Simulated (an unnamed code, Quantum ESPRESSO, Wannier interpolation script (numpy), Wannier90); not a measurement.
# RuN in the unnamed code and in Quantum ESPRESSO with Wannier90, part 2 of 2

The same cell of RuN goes through two programs. Which numbers are robust?

unnamed code, and Quantum ESPRESSO with Wannier90; PBE, plane waves, spinors with spin–orbit coupling; Wannier interpolation.

So far. Step 4 (Sums over the zone): On the meshes from coarse to fine the spin Hall component z:xy at 100 K reads -30, -42 and -32 (hbar/e) S/cm. The last step changes it by about 32 %, so the sum is not converged. Step 5 (The state with spin–orbit coupling, Quantum ESPRESSO): The run, held to time reversal, converged; its Fermi energy lies at 16.30 eV on this program's zero.

## Step 8: Subspace and localisation

Level of this step: PBE plane-wave DFT on spinors with spin-orbit coupling, PseudoDojo norm-conserving fully relativistic potentials; Wannier functions (Wannier90).

Wannier90 first disentangles the subspace, then fixes the gauge.

The input, w.win:

```
num_wann = 20
num_bands = 32
exclude_bands = 1-8
dis_win_max = 36.89
dis_froz_max = 19.3
dis_num_iter = 200
dis_conv_tol = 1e-7
dis_mix_ratio = 0.8
num_iter = 200
conv_tol = 1e-6
conv_window = 4
num_print_cycles = 50
guiding_centres = true
spinors = true
spn_formatted = true
write_u_matrices = true
begin projections
f=0.000000,0.000000,0.000000:s;d
f=0.750000,0.750000,0.750000:s;p
end projections
begin unit_cell_cart
ang
 0.00000000 2.28213700 2.28213700
 2.28213700 0.00000000 2.28213700
 2.28213700 2.28213700 0.00000000
end unit_cell_cart
begin atoms_frac
Ru 0.00000000 0.00000000 0.00000000
N 0.75000000 0.75000000 0.75000000
end atoms_frac
mp_grid = 5 5 5
begin kpoints
 0.0000000000 0.0000000000 0.0000000000
 0.0000000000 0.0000000000 0.2000000000
 0.0000000000 0.0000000000 0.4000000000
 ... (the rest of the uniform mesh)
end kpoints
```

Started as:

```sh
$ OMP_NUM_THREADS=1 mpirun -n 2 wannier90.x w > wannier90.out
```

The log of the run:

```text
[excerpt: banners, tables of k-points and intermediate centres left out]
                                    SYSTEM
                                    ------
                              Lattice Vectors (Ang)
                    a_1     0.000000   2.282137   2.282137
                    a_2     2.282137   0.000000   2.282137
                    a_3     2.282137   2.282137   0.000000
                   Unit Cell Volume:      23.77142  (Ang^3)
                        Reciprocal-Space Vectors (Ang^-1)
                    b_1    -1.376601   1.376601   1.376601
[...]
 All done: wannier90 exiting
```

Hardware: 2 MPI ranks of Arm Neoverse V2, shared host.

Read from the output:

```
gauge-invariant spread : 16.58 Å²
diagonal spread        : 0.04469 Å²
off-diagonal spread    : 3.843 Å²
total spread           : 20.47 Å²
```

Interpolated by postw90 (geninterp) along a path through the zone, the model misses the run's bands near the Fermi energy by 7 meV r.m.s. (33 meV at most).

## Step 9: Sums over the zone

The same sums are made on Wannier90's model.

A script takes Wannier90's subspace and gauge as they are, with no iterations of its own, and reads the exact spin matrices. Pairs of states closer than 0.02 eV are damped in the spin and orbital sums (the key broadening serves the optics alone). Meshes are rounded to multiples of the Wannier mesh, and the results are averaged over the point group, which imposes its zeros and equalities. 

The input, berry.in:

```
seed = w
model = wannier90
reduce_mesh = true
fermi_energy = 16.29846
temperature = 100
threads = 2
electrons = 13
meshes = 35 35 35  80 80 80  120 120 120
outer_window = -0.6 36.89
frozen_window = -0.6 19.3
broadening = 0.2
plane = -0.5 -0.0 -0.5  1 0 0  0 0 1
plane_points = 61
node_window = 0.2
node_mesh = 14
```

Started as:

```sh
$ python berry.py berry.in
```

The log of the run:

```text
Wannier interpolation of Berry-phase quantities

 bands 32, functions 20, k-points 125 (5 5 5), neighbours 8
 states in the outer window: 28 to 31; frozen: 12 to 18
 subspace: Omega_I = 16.5841 A^2 [...]; least singular value of the projections 2.47e-01; [...]; share on the trial orbitals 0.9887
 total spread 20.4719 A^2
   n      centre (A)                     spread (A^2)
   1    0.0000    0.0000    0.0000     2.2994
   2    0.0000    0.0000    0.0000     2.2994
   3    0.0000    0.0000    0.0000     0.8858
   4    0.0000    0.0000    0.0000     0.8858
   5    0.0000    0.0000    0.0000     0.9556
   6    0.0000    0.0000    0.0000     0.9556
[...]
sums are averaged over 48 operations of the point group (24 with time reversal)
 Fermi level of the model for 13 electrons at 100 K: 16.2845 eV (-14 meV from the typed one)
 model ready after 5 s

 anomalous Hall conductivity at the Fermi level (S/cm)
   mesh            T = 0: yz          zx          xy    |  T: yz          zx          xy       seconds   points summed
   35   35   35          0.0         0.0         0.0  |         0.0         0.0         0.0      18.7     42875
   80   80   80          0.0         0.0         0.0  |         0.0         0.0         0.0       9.3     18125
  120  120  120          0.0         0.0         0.0  |         0.0         0.0         0.0      22.4     51625
 mesh 35 35 35: spin Hall z:xy x:yz y:zx     -29.7     -29.7     -29.7; orbital    2015.0    2015.0    2015.0; Nernst   0.000   0.000   0.000
 mesh 80 80 80: spin Hall z:xy x:yz y:zx     -43.5     -43.5     -43.5; orbital    2016.7    2016.7    2016.7; Nernst   0.000   0.000   0.000
 mesh 120 120 120: spin Hall z:xy x:yz y:zx     -33.9     -33.9     -33.9; orbital    2015.8    2015.8    2015.8; Nernst   0.000   0.000   0.000
 largest part removed by the averaging on the shifted mesh 35 35 35 (noise of model and mesh): ahc 8, shc 55, ohc 6

 at the Fermi level, T = 100 K: states below 13.000, density of states 1.203 /eV a cell
[...]
plasma energies xx yy zz (eV):    5.727    5.727    5.727
[...]
spin Hall conductivity ((hbar/e) S/cm); rows current, columns field
   x         0.0        0.0        0.0
             0.0        0.0      -33.9
             0.0       33.9        0.0
   y         0.0        0.0       33.9
             0.0        0.0        0.0
           -33.9        0.0        0.0
   z         0.0      -33.9        0.0
            33.9        0.0        0.0
             0.0        0.0        0.0
 orbital (atom-centred) Hall conductivity ((hbar/e) S/cm); rows current, columns field
   x         0.0        0.0        0.0
             0.0        0.0     2015.8
             0.0    -2015.8        0.0
   y         0.0        0.0    -2015.8
             0.0        0.0        0.0
          2015.8        0.0        0.0
   z         0.0     2015.8        0.0
         -2015.8        0.0        0.0
             0.0        0.0        0.0
[...]
curvature map on 61 x 61 points: largest |Omega| x y z (A^2)        9.6        0.0        9.6

 touching points of neighbouring bands within 0.2 eV: 40 found (3 s; the search isn't exhaustive)
    k (fractional)              lower band  E-EF (eV)  Chern number
  -0.1280   0.2965  -0.1280       13      -0.052 line or unresolved
   0.2965  -0.1280  -0.1280       13      -0.052 line or unresolved
  -0.1279  -0.1279   0.2966       13      -0.052 line or unresolved
   0.1490   0.1490  -0.2841       13      -0.108 line or unresolved
  -0.2839   0.1493   0.1494       13      -0.109 line or unresolved
   0.1493  -0.2839   0.1494       13      -0.109 line or unresolved
   0.2757   0.4405   0.4405       13      -0.158 line or unresolved
   0.4405   0.2757   0.4405       13      -0.158 line or unresolved
   0.4404   0.4404   0.2758       13      -0.157 line or unresolved
  -0.1163   0.0000  -0.4201       13      -0.026 line or unresolved
   0.0000  -0.1163  -0.4201       13      -0.026 line or unresolved
  -0.1162  -0.4201   0.0000       13      -0.025 line or unresolved
  -0.4201  -0.1162   0.0000       13      -0.025 line or unresolved
  -0.4201   0.0000  -0.1162       13      -0.026 line or unresolved
   0.0000  -0.4201  -0.1162       13      -0.026 line or unresolved
   0.4394   0.0000   0.1626       13      -0.151 line or unresolved
   0.0000   0.4393   0.1624       13      -0.150 line or unresolved
   0.1576   0.4370   0.0000       13      -0.134 line or unresolved
   0.4370   0.1576   0.0000       13      -0.134 line or unresolved
   0.1573   0.0000   0.4369       13      -0.134 line or unresolved
   0.0000   0.1619   0.4391       13      -0.149 line or unresolved
  -0.3386   0.2878   0.3736       13       0.110 line or unresolved
   0.2878  -0.3386   0.3736       13       0.110 line or unresolved
   0.0548  -0.3442   0.0548       13       0.079 line or unresolved
  -0.3463   0.0516   0.0516       13       0.084 line or unresolved
   0.0803   0.0803  -0.3275       13       0.041 line or unresolved
   0.2453  -0.1741  -0.4195       13      -0.164 line or unresolved
  -0.1741   0.2453  -0.4195       13      -0.164 line or unresolved
   0.2454  -0.4194  -0.1741       13      -0.164 line or unresolved
  -0.4194   0.2454  -0.1741       13      -0.164 line or unresolved
  -0.1741  -0.4194   0.2454       13      -0.164 line or unresolved
  -0.4194  -0.1741   0.2454       13      -0.164 line or unresolved
   0.0861   0.3737  -0.2876       13       0.109 line or unresolved
   0.3737   0.0861  -0.2876       13       0.109 line or unresolved
   0.3738  -0.2876   0.0861       13       0.108 line or unresolved
  -0.2876   0.3738   0.0861       13       0.108 line or unresolved
  -0.2878   0.0858   0.3736       13       0.110 line or unresolved
   0.0858  -0.2878   0.3736       13       0.110 line or unresolved
  -0.2453   0.3352  -0.4195       13      -0.164 line or unresolved
   0.3352  -0.2453  -0.4195       13      -0.164 line or unresolved

 done after 61 s
```

It took 62 s on 2 threads; peak memory 0.25 GiB; 1.9 min of CPU time.

The model follows the run's bands within 1.5 eV of the Fermi energy to 7 meV r.m.s. and 33 meV at worst, inside the 50 and 400 meV that were set as limits.

On the meshes from coarse to fine the spin Hall component z:xy at 100 K reads -30, -44 and -34 (hbar/e) S/cm. The last step changes it by about 28 %, so the sum is not converged.

## Step 10: Side by side

Potentials: PAW in the unnamed code, norm-conserving in Quantum ESPRESSO. Cutoffs 420 and 966 eV, self-consistent meshes 8×8×8 and 8×8×8, smearing 0.05 and 0.05 eV.

| quantity | unnamed code | Quantum ESPRESSO |
| --- | --- | --- |
| spin Hall conductivity ((hbar/e) S/cm) | -32 | -34 |
| miss along the path near the Fermi energy, r.m.s. (eV) | 0.008055 | 0.007 |

The runs together, line z:xy. Table of spin Hall conductivity, z:xy by shift of the Fermi energy, zero at the neutral filling; values in (hbar/e) S/cm:

| shift of the Fermi energy (eV) | unnamed code | Quantum ESPRESSO |
| --- | --- | --- |
| -1.50 | -796 | -816 |
| -1.40 | -859 | -883 |
| -1.35 | -897 | -918 |
| -1.25 | -831 | -820 |
| -1.20 | -609 | -588 |
| -1.10 | -146 | -108 |
| -1.00 | -80.3 | -80.8 |
| -0.95 | -95.8 | -93.3 |
| -0.85 | -93.6 | -89.4 |
| -0.75 | -68.1 | -63.2 |
| -0.70 | -53.8 | -50.4 |
| -0.60 | -29.6 | -35.3 |
| -0.55 | -23.2 | -24.9 |
| -0.45 | 182 | 210 |
| -0.35 | 360 | 362 |
| -0.30 | 315 | 327 |
| -0.20 | 210 | 197 |
| -0.10 | 68.4 | 64.2 |
| -0.05 | 14.8 | 15.1 |
| 0.00 | -32.1 | -33.9 |
| 0.05 | -71.9 | -75.9 |
| 0.10 | -104 | -116 |
| 0.20 | -185 | -198 |
| 0.30 | -158 | -210 |
| 0.35 | -183 | -232 |
| 0.45 | -116 | -209 |
| 0.55 | -89.6 | -145 |
| 0.60 | -91.8 | -186 |
| 0.70 | -35.7 | -124 |
| 0.75 | 24.8 | -7.3 |
| 0.85 | 162 | 162 |
| 0.95 | 332 | 313 |
| 1.00 | 372 | 348 |
| 1.10 | 464 | 452 |
| 1.20 | 564 | 560 |
| 1.25 | 618 | 623 |
| 1.35 | 702 | 692 |
| 1.40 | 701 | 699 |
| 1.50 | 699 | 713 |

## Step 11: What came out

```yaml
spin_hall_conductivity_dft: -32 (hbar/e) S/cm
spin_hall_conductivity_quantum_espresso: -34 (hbar/e) S/cm
```

What this shows: At the Fermi energy the spin Hall values are small in both programs, -32 and -34. In doubt for the unnamed code: the spin Hall value (not converged in the mesh; on the coarsest mesh the averaging over the point group removed a part that isn't small against it). In doubt for Quantum ESPRESSO: the spin Hall value (not converged in the mesh; on the coarsest mesh the averaging over the point group removed a part that isn't small against it). Over the scan the two curves (z:xy) lie furthest apart at a shift of 0.60 eV (-91.8 against -186), which is 10 % of the larger curve's peak. Both models are summed by one script on like meshes, so this tests the states and the Wannier functions, not the sum. The spin operators differ too: projected for the unnamed code, exact for Quantum ESPRESSO. postw90, at 0 K, on coarse meshes and at the typed Fermi energy, gives a spin Hall component z:xy of 156 on 25×25×25; sums at 0 K on such meshes scatter, so these are rough checks. The orbital Hall values in the logs, 1931 and 2016, use the same shells but different trial orbitals. Only the intrinsic part is computed; wherever there are carriers, scattering adds side-jump and skew parts of either sign. The cell comes from a database of computed structures and need not be a phase that has been made.

[Logs and program files are shortened in this print: banners, set-up blocks, solver, clock and traceback lines can be left out without a mark of their own.]

[Logs are printed without paths, hosts, clocks, repeated set-up lines and the standing remarks that a program may print on its own settings, such as how far it seeks lower states.]

[Hosts, paths, dates, database ids (printed as entryN), source tags and the programs' standing remarks are cut or masked in the printed files.]

[Where a cell is said to come from a database of computed structures, the database is the Materials Project.]

[Lattice constants of own cells that a recipe calls measured were typed without a cited source.]

[This study's Quantum ESPRESSO runs used version 7.5.]
